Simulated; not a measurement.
# Charge state −2 of V_Mg in MgF2 (P4_2/mnm)

How does the lattice of MgF2 (P4_2/mnm) respond to V_Mg at charge −2, and which states lie at the filling edge? The model is a cell of 96 host atoms with 1 Mg taken out.

Program: an electronic-structure code. Level of theory: plane-wave PAW DFT, PBEsol; relaxation and single points of a defect supercell at fixed charge in a uniform background. Results are calculated unless marked as measured.

## Step 1: Starting point

The cell holds 95 atoms: 31 Mg and 64 F. Cell: a = 11.119 Å, b = 11.119 Å, c = 13.122 Å, α = 53.8°, β = 53.8°, γ = 72.3°. It derives from MgF2 (space group P4_2/mnm). Nearest the centre at fractional (0.500, 0.500, 0.500): F77 at 1.99 Å, F92 at 1.99 Å, F24 at 2.00 Å, F20 at 2.00 Å, F79 at 2.00 Å, F83 at 2.00 Å, Mg16 at 3.06 Å, Mg76 at 3.06 Å. The cell carries charge −2.

The host's dielectric constants go in as inputs: (2.03, 2.03, 2.06) for the electrons alone, (5.73, 5.73, 4.84) with the ions, from a response run on this crystal (DFPT, PBEsol) at that run's own cell.

The cell's shortest repeat is 11.1 Å.

## Step 2: Relaxing the atoms, PBEsol

Each atom starts 0.05 Å or so off its site in a random direction: a symmetric start keeps its symmetry, and would miss off-centre moves and Jahn–Teller distortions. Forces are taken at one point at (¼, ¼, ¼). The cell holds 2 electrons more than the neutral one, with a uniform background that keeps it neutral on the whole.

qm2.relax/input.yaml reads:

```yaml
crystal:
  lattice:
    - [0.0, 9.27873723, 6.12728237]
    - [9.27873723, 0.0, 6.12728237]
    - [9.27873723, 9.27873723, 0.0]
  atoms:
    - { symbol: Mg, position: [0.125, 0.125, 0.125] }
    - { symbol: Mg, position: [0.375, 0.375, 0.375] }
[... 11 atom lines left out ...]
    - { symbol: Mg, position: [0.375, 0.375, 0.875] }
[... 1 atom line left out ...]
    - { symbol: Mg, position: [0.25, 0.25, 0.75] }
[... 1 atom line left out ...]
    - { symbol: F, position: [0.25, 0.25, 0.59826869] }
[... 1 atom line left out ...]
    - { symbol: F, position: [0.47326869, 0.27673131, 0.625] }
[... 1 atom line left out ...]
    - { symbol: F, position: [0.25, 0.25, 0.90173131] }
[... 1 atom line left out ...]
    - { symbol: F, position: [0.27673131, 0.47326869, 0.625] }
[... 1 atom line left out ...]
    - { symbol: Mg, position: [0.375, 0.875, 0.375] }
[... 1 atom line left out ...]
    - { symbol: Mg, position: [0.25, 0.75, 0.25] }
    - { symbol: F, position: [0.0, 0.5, 0.34826869] }
[... 1 atom line left out ...]
    - { symbol: F, position: [0.22326869, 0.52673131, 0.375] }
    - { symbol: F, position: [0.47326869, 0.77673131, 0.125] }
    - { symbol: F, position: [0.0, 0.5, 0.15173131] }
    - { symbol: F, position: [0.25, 0.75, 0.40173131] }
[... 2 atom lines left out ...]
    - { symbol: Mg, position: [0.125, 0.625, 0.625] }
[... 2 atom lines left out ...]
    - { symbol: Mg, position: [0.25, 0.75, 0.75] }
    - { symbol: F, position: [0.0, 0.5, 0.84826869] }
    - { symbol: F, position: [0.25, 0.75, 0.59826869] }
    - { symbol: F, position: [0.22326869, 0.52673131, 0.875] }
    - { symbol: F, position: [0.47326869, 0.77673131, 0.625] }
    - { symbol: F, position: [0.0, 0.5, 0.65173131] }
[... 4 atom lines left out ...]
    - { symbol: Mg, position: [0.875, 0.375, 0.375] }
[... 1 atom line left out ...]
    - { symbol: Mg, position: [0.75, 0.25, 0.25] }
    - { symbol: F, position: [0.5, 0.0, 0.34826869] }
[... 4 atom lines left out ...]
    - { symbol: F, position: [0.75, 0.25, 0.40173131] }
    - { symbol: F, position: [0.52673131, 0.22326869, 0.375] }
    - { symbol: F, position: [0.77673131, 0.47326869, 0.125] }
    - { symbol: Mg, position: [0.625, 0.125, 0.625] }
[... 2 atom lines left out ...]
    - { symbol: Mg, position: [0.75, 0.25, 0.75] }
    - { symbol: F, position: [0.5, 0.0, 0.84826869] }
    - { symbol: F, position: [0.75, 0.25, 0.59826869] }
[... 2 atom lines left out ...]
    - { symbol: F, position: [0.5, 0.0, 0.65173131] }
[... 1 atom line left out ...]
    - { symbol: F, position: [0.52673131, 0.22326869, 0.875] }
    - { symbol: F, position: [0.77673131, 0.47326869, 0.625] }
    - { symbol: Mg, position: [0.625, 0.625, 0.125] }
[... 2 atom lines left out ...]
    - { symbol: Mg, position: [0.75, 0.75, 0.25] }
    - { symbol: F, position: [0.5, 0.5, 0.34826869] }
    - { symbol: F, position: [0.75, 0.75, 0.09826869] }
    - { symbol: F, position: [0.72326869, 0.52673131, 0.375] }
[... 1 atom line left out ...]
    - { symbol: F, position: [0.5, 0.5, 0.15173131] }
    - { symbol: F, position: [0.75, 0.75, 0.40173131] }
    - { symbol: F, position: [0.52673131, 0.72326869, 0.375] }
[... 1 atom line left out ...]
    - { symbol: Mg, position: [0.625, 0.625, 0.625] }
[... 2 atom lines left out ...]
    - { symbol: F, position: [0.5, 0.5, 0.84826869] }
[... 3 atom lines left out ...]
    - { symbol: F, position: [0.5, 0.5, 0.65173131] }
[... 2 atom lines left out ...]
    - { symbol: F, position: [0.77673131, 0.97326869, 0.625] }
  host:
    repeats: [2, 2, 2]
    atoms:
      - { symbol: Mg, position: [0.25, 0.25, 0.25] }
      - { symbol: Mg, position: [0.75, 0.75, 0.75] }
      # ... 10 more atoms of the perfect host
total_charge: -2
basis:
  ecutwfc: 420
  xc_grid: 2
hamiltonian:
  xc: pbesol
  pseudopotentials: { kind: paw, paw: { folder: soft_1 }, xc_functional: pbe }
kpoints:
  mp_grid: { grid: [1, 1, 1], shift: [0.25, 0.25, 0.25] }
scf:
  occupations: { method: fixed }
  max_iter: 80
output:
  forces: true
  charged_corrections:
    epsilon: [2.03, 2.03, 2.06]
    static_epsilon: [5.73, 5.73, 4.84]
    defect_position: [0.5, 0.5, 0.5]
relax:
  f_tol: 0.02
  max_steps: 80
  random_displacement: { amplitude: 0.05, seed: 5770 }
checkpoint:
  write: "../qm2.relax.run"
  compress: false
  write_wavefunctions: true
  write_every: 100000
```

The run is started by

```console
$ dft run input.yaml --threads 8 --pin off --max-ram 15073MiB --backend cpu --events-out ev --progress --plain --runs-dir out
```

Numbers of over 12 decimals in the logs are rounded to 6 here.

Log:

```text
[... repeated set-up lines and file paths are left out, and long positions are rounded to six places ...]
Engine: dft, aarch64-unknown-linux-gnu
Pseudopotentials: kind: paw
Pseudopotential: Mg, paw, valence charge 10, recommended cutoff 420 eV (normal), soft_1/Mg.paw
Pseudopotential: F, paw, valence charge 7, recommended cutoff 420 eV (normal), soft_1/F.paw
Functional definition: PBEsol
  exchange = pbesol_x
  correlation = pbesol_c
Crystal: 95 atoms, lattice volume = 1055.056 Å³
Basis set: ecut = 420 eV, 20593 PW (Γ), exchange–correlation on 150×150×180 points (8 copies of the dense FFT grid, shifted against one another)
Bands: 475, of which v1, the nominal top of the filled ones, is band 380 counted from 1 (379 counted from 0)
Symmetry: 1 space group operations
k-points: 1
Non-local potential: Mg, projectors of the file, l = 0: 3, l = 1: 2, l = 2: 1
Non-local potential: F, projectors of the file, l = 0: 2, l = 1: 2, l = 2: 1
PAW form: soft (Blöchl's): semilocal exchange-correlation on the pseudo side does not see the compensation charge
PAW frozen core: Mg, regenerated for the run's functional, and the local potential with it (the file was generated under x = pbe(κ = 0.804, μ = 0.219515), c = pbe(β = 0.066725))
PAW frozen core: F, regenerated for the run's functional, and the local potential with it (the file was generated under x = pbe(κ = 0.804, μ = 0.219515), c = pbe(β = 0.066725))
PAW one-centre angular grid: Mg, 110 points (default); XC on 64 Gauss nodes
PAW one-centre angular grid: F, 110 points (default); XC on 64 Gauss nodes
Initial density: superposition of atomic densities (chi_scale 0.1, normalization cell, long waves kept (reshape's long-wave potential 0.63 eV rms))
Initial wavefunctions: pseudopotential atomic-orbital guess
Functional: x = pbesol(κ = 0.804, μ = 0.123457), c = pbesol(β = 0.046)
SCF iter   1: F=—  HF=-110673.545681 eV  |F-HF|=—  |Δ(HF+E_count)|=         —  Δρ=1.15e-1  dr2=9.36e1  ethr=3.10e-3  ⟨swp⟩=5.0  Hψ=1402  notcnv=0  defer=93
preconditioner: auto → Resta (q_TF=auto, 2.583 Å⁻¹)  ε∞=3.0  [insulator: Δε(μ)=3.148 eV  Ē_g=18.188 eV  n_scr=312 (ndim 8)  ℏωp=25.9 eV  f_vac=0.009  ε∞_Penn≈3.0]
SCF iter   2: F=—  HF=-110645.696736 eV  |F-HF|=—  |Δ(HF+E_count)|=    2.78e1  Δρ=4.58e-2  dr2=1.90e1  ethr=3.10e-3  ⟨swp⟩=3.0  Hψ=863  notcnv=0  defer=93
SCF iter   3: F=—  HF=-110642.343576 eV  |F-HF|=—  |Δ(HF+E_count)|=    3.35e0  Δρ=1.87e-2  dr2=4.07e0  ethr=2.50e-3  ⟨swp⟩=3.0  Hψ=772  notcnv=0  defer=89
SCF iter   4: F=—  HF=-110641.452117 eV  |F-HF|=—  |Δ(HF+E_count)|=   8.91e-1  Δρ=4.38e-3  dr2=2.26e-1  ethr=5.35e-4  ⟨swp⟩=3.0  Hψ=890  notcnv=0  defer=89
SCF iter   5: F=—  HF=-110641.450847 eV  |F-HF|=—  |Δ(HF+E_count)|=   1.27e-3  Δρ=2.47e-3  dr2=4.03e-2  ethr=2.98e-5  ⟨swp⟩=3.0  Hψ=589  notcnv=0  defer=93
SCF iter   6: F=—  HF=-110641.453419 eV  |F-HF|=—  |Δ(HF+E_count)|=   2.57e-3  Δρ=9.07e-4  dr2=5.95e-3  ethr=5.30e-6  ⟨swp⟩=2.0  Hψ=707  notcnv=0  defer=93
SCF iter   7: F=—  HF=-110641.457432 eV  |F-HF|=—  |Δ(HF+E_count)|=   4.01e-3  Δρ=1.76e-4  dr2=3.12e-4  ethr=7.82e-7  ⟨swp⟩=2.0  Hψ=586  notcnv=0  defer=93
SCF iter   8: F=—  HF=-110641.457782 eV  |F-HF|=—  |Δ(HF+E_count)|=   3.50e-4  Δρ=1.05e-4  dr2=6.48e-5  ethr=4.11e-8  ⟨swp⟩=2.0  Hψ=664  notcnv=0  defer=93
SCF iter   9: F=-110641.457778 eV  HF=-110641.457776 eV  |F-HF|=1.67e-6  |Δ(HF+E_count)|=   5.64e-6  Δρ=1.37e-5  dr2=1.41e-6  ethr=1.32e-9  ⟨swp⟩=3.0  Hψ=1565  notcnv=0
SCF 1 converged in 9 iterations: F = -110641.457778 eV  dr2 = 1.41e-6
  greatest PAW one-centre occupation: 1.000 electrons in one spin orbital (limit 2), on the Mg atom at site 24 (counted from 0), in its partial waves of l = 0
relax step   1: F+E_penalty+E_count = -110641.45777756 eV  Δ(F+E_penalty+E_count) = +0.000e0 eV  max|allowed force component| = 3.161e0 eV/Å  Δτ_max = 0.0000 Å  (9 SCF iters, dr2 threshold 1.00e-5 eV, accepted)
[... the SCF cycles and remarks between the steps are left out from here to the last step ...]
relax step   2: F+E_penalty+E_count = -110643.33435331 eV  Δ(F+E_penalty+E_count) = -1.877e0 eV  max|allowed force component| = 2.132e0 eV/Å  Δτ_max = 0.1905 Å  (5 SCF iters, dr2 threshold 1.00e-4 eV, accepted)
relax step   3: F+E_penalty+E_count = -110644.39051802 eV  Δ(F+E_penalty+E_count) = -1.056e0 eV  max|allowed force component| = 1.734e-1 eV/Å  Δτ_max = 0.1460 Å  (6 SCF iters, dr2 threshold 1.00e-4 eV, accepted)
relax step   4: F+E_penalty+E_count = -110644.41617917 eV  Δ(F+E_penalty+E_count) = -2.566e-2 eV  max|allowed force component| = 5.689e-3 eV/Å  Δτ_max = 0.0172 Å  (6 SCF iters, dr2 threshold 1.88e-6 eV, accepted)
iter 1 solved again at ethr=3.86e-11 eV; its pass at ethr=3.10e-3 eV (dr2=2.93e-7 eV) is discarded
SCF iter   1: F=—  HF=-110644.416798 eV  |F-HF|=—  |Δ(HF+E_count)|=         —  Δρ=6.89e-6  dr2=2.93e-7  ethr=3.86e-11  ⟨swp⟩=3.0  Hψ=1422  notcnv=0  defer=89
SCF iter   2: F=—  HF=-110644.416179 eV  |F-HF|=—  |Δ(HF+E_count)|=   6.19e-4  Δρ=2.75e-6  dr2=6.76e-8  ethr=1.32e-11  ⟨swp⟩=3.0  Hψ=2022  notcnv=0
SCF iter   3: F=-110644.416179 eV  HF=-110644.416179 eV  |F-HF|=8.40e-9  |Δ(HF+E_count)|=   1.36e-8  Δρ=1.41e-6  dr2=2.32e-8  ethr=8.89e-12  ⟨swp⟩=2.0  Hψ=1295  notcnv=0
SCF 5 converged in 3 iterations: F = -110644.416179 eV  dr2 = 2.32e-8
relax step   5: F+E_penalty+E_count = -110644.41617930 eV  Δ(F+E_penalty+E_count) = -1.265e-7 eV  max|allowed force component| = 5.708e-3 eV/Å  Δτ_max = 0.0000 Å  (3 SCF iters, accepted)
NSCF: frozen V_eff on 1 k-points
the band table was solved once a step of the walk had ended and its energy, with any forces and stress, was formed, with the checks that follow a solve (1975 applications of the Hamiltonian). They found nothing against the state; [...]
SCF converged after 3 iterations
Free energy (F): -110644.416179 eV
Harris-Foulkes:  -110644.416179 eV  (|F-HF|=8.40e-9)
Internal energy: -110644.416179 eV  (E = F + TS)
E sigma→0 (E₀):  -110644.416179 eV
Fermi energy:    2.787398 eV
--- Per-component energies (eV) ---
  E_band       = -12998.632671
  E_kinetic    = 14948.347606
  E_local      = -88338.169516  (includes V_loc(G=0)·N_el)
  E_nonlocal   = 11660.673395
  E_hartree    = 31052.157562
  E_xc         = -5732.417466
  E_vxc        = -7404.324210  (∫ρ·V_xc dr)
  E_paw        = -21675.924686  (= ΣΔE_a)
  E_vpaw       = -5969.518342  (= ΣTr[D̂ρ^β])
  E_aug_tail   = 0.040660  (compensation charges beyond the density's cutoff)
  E_ewald      = -52563.664797
  E_core_change = 4.541062  (= ΣΔE_core)
  E_smearing   = -0.000000  (= −TS)
  E_closure    = -0.000000  (closes the sum)
  E_deformation_potential = -25.204257  (in the stress; not in F)
  Σ components = -110644.416179   (vs F -110644.416179, Δ=0.00e0)
--- Forces (eV/Å), atoms counted from 1 ---
  atom   1  Mg    -0.00055297    -0.00208105     0.00206247
  atom   2  Mg    -0.00221904    -0.00195751    -0.00059623
  [... 13 atoms left out ...]
  atom  16  Mg    -0.00052328    -0.00021144    -0.00570859
  [... 3 atoms left out ...]
  atom  20  F      0.00066054     0.00114342     0.00364263
  [... 3 atoms left out ...]
  atom  24  F      0.00158875     0.00123339     0.00122319
  [... 17 atoms left out ...]
  atom  42  F      0.00017831    -0.00057187     0.00062991
  [... 15 atoms left out ...]
  atom  58  F     -0.00155063    -0.00031732    -0.00010864
  [... 17 atoms left out ...]
  atom  76  Mg     0.00052656    -0.00139387     0.00322834
  atom  77  F      0.00152249    -0.00009268     0.00045334
  [... 1 atom left out ...]
  atom  79  F     -0.00178351    -0.00195534    -0.00071815
  [... 3 atoms left out ...]
  atom  83  F      0.00002344     0.00024715    -0.00374999
  [... 8 atoms left out ...]
  atom  92  F     -0.00120315    -0.00048894    -0.00175708
  [... 3 atoms left out ...]
  max |Σ_I F_I| component: 3.11e-5 eV/Å
--- Charged-cell corrections in eV (Makov–Payne, q = -2.000 e, ε = [5.730, 5.730, 4.840]) ---
  F (periodic)     = -110644.416179  (uncorrected; the corrections below are reported, never added to it)
  E_corr1          = +1.508585  (monopole, q²α_M/2ε̄L, of the cell on which ε is isotropic)
  F Makov-Payne    = -110642.907594  (F + E_corr1; no measured alignment; for a localised charge, not one spread in a band: unchecked)
  no potential alignment in this run, which stands beside a crystal: run the host's input off dft write-host-input, and read the two finished runs by dft place-levels (neither reads a slab, a wire or a sheet, whose cell leaves a vacuum)
--- Band table (eV) ---
  k-point 0: bands = ["-68.7905", "-68.7293", "-68.7286", "-68.6986", [... 467 left out ...] "17.5593", "17.5767", "17.6308", "17.6395"]
--- Relaxed structure (5 steps of the walk, 5 accepted, 0 SCFs on fresh bases) ---
  F+E_penalty+E_count = -110644.41617930 eV   max|allowed force component| = 5.708e-3 eV/Å
  atoms:
    - { symbol: Mg, position: [0.125190, 0.126224, 0.124564] }
    - { symbol: Mg, position: [0.376855, 0.377874, 0.378330] }
    [... 13 atoms left out ...]
    - { symbol: Mg, position: [0.257583, 0.258680, 0.742071] }
    [... 3 atoms left out ...]
    - { symbol: F, position: [0.465821, 0.248516, 0.642998] }
    [... 3 atoms left out ...]
    - { symbol: F, position: [0.247560, 0.466948, 0.642663] }
    [... 17 atoms left out ...]
    - { symbol: F, position: [0.243463, 0.756921, 0.598662] }
    [... 15 atoms left out ...]
    - { symbol: F, position: [0.755956, 0.244577, 0.401221] }
    [... 17 atoms left out ...]
    - { symbol: Mg, position: [0.741887, 0.742839, 0.257826] }
    - { symbol: F, position: [0.499883, 0.500656, 0.341841] }
    [... 1 atom left out ...]
    - { symbol: F, position: [0.751829, 0.534555, 0.357342] }
    [... 3 atoms left out ...]
    - { symbol: F, position: [0.533635, 0.752996, 0.356766] }
    [... 8 atoms left out ...]
    - { symbol: F, position: [0.499522, 0.500803, 0.658108] }
    [... 3 atoms left out ...]
```

It took 75 s on 8 threads of Arm Neoverse V1, shared host; peak memory 3.1 GiB; 9.5 min of CPU time.

Step by step:

| step | energy less that of the first step (eV) | largest force component (eV/Å) |
| --- | --- | --- |
| 1 | 0.0000 | 3.1608 |
| 2 | -1.8766 | 2.1322 |
| 3 | -2.9327 | 0.1734 |
| 4 | -2.9584 | 0.0057 |
| 5 | -2.9584 | 0.0057 |

The atoms that moved most (Å, from the sites as typed, ahead of the random displacement, the mean shift of all atoms taken out):

| atom | dx | dy | dz | length |
| --- | --- | --- | --- | --- |
| F83 | 0.100 | -0.102 | 0.222 | 0.264 |
| F20 | -0.101 | 0.101 | -0.221 | 0.263 |
| F24 | 0.099 | -0.104 | -0.220 | 0.263 |
| F79 | -0.098 | 0.104 | 0.220 | 0.263 |
| F29 | -0.057 | 0.082 | 0.028 | 0.104 |
| F57 | 0.057 | -0.082 | 0.028 | 0.103 |
| F45 | 0.057 | -0.081 | -0.028 | 0.103 |
| F65 | -0.057 | 0.081 | -0.027 | 0.103 |

The largest force component ends at 0.0057 eV/Å, within the tolerance of 0.02 eV/Å. The energy fell by 2.96 eV, counted from the randomly displaced start.

Neighbours of the ideal centre at the end:

| atom | distance (Å) |
| --- | --- |
| F77 | 2.072 |
| F92 | 2.077 |
| F20 | 2.258 |
| F79 | 2.261 |
| F24 | 2.265 |
| F83 | 2.271 |
| Mg16 | 2.964 |
| Mg76 | 2.970 |

(Continued in part 2 of 2.)

[Logs are printed without paths, hosts, clocks, repeated set-up lines and the standing remarks that a program may print on its own settings, such as how far it seeks lower states.]

[Hosts, paths, dates, database ids (printed as entryN), source tags and the programs' standing remarks are cut or masked in the printed files.]

[A defect's name tells the site on which it was built; relaxed atoms can leave that site.]

[For some hosts the program warned that the k-mesh of the response run may be too coarse for force constants and the static dielectric constant; such warnings are not shown here.]
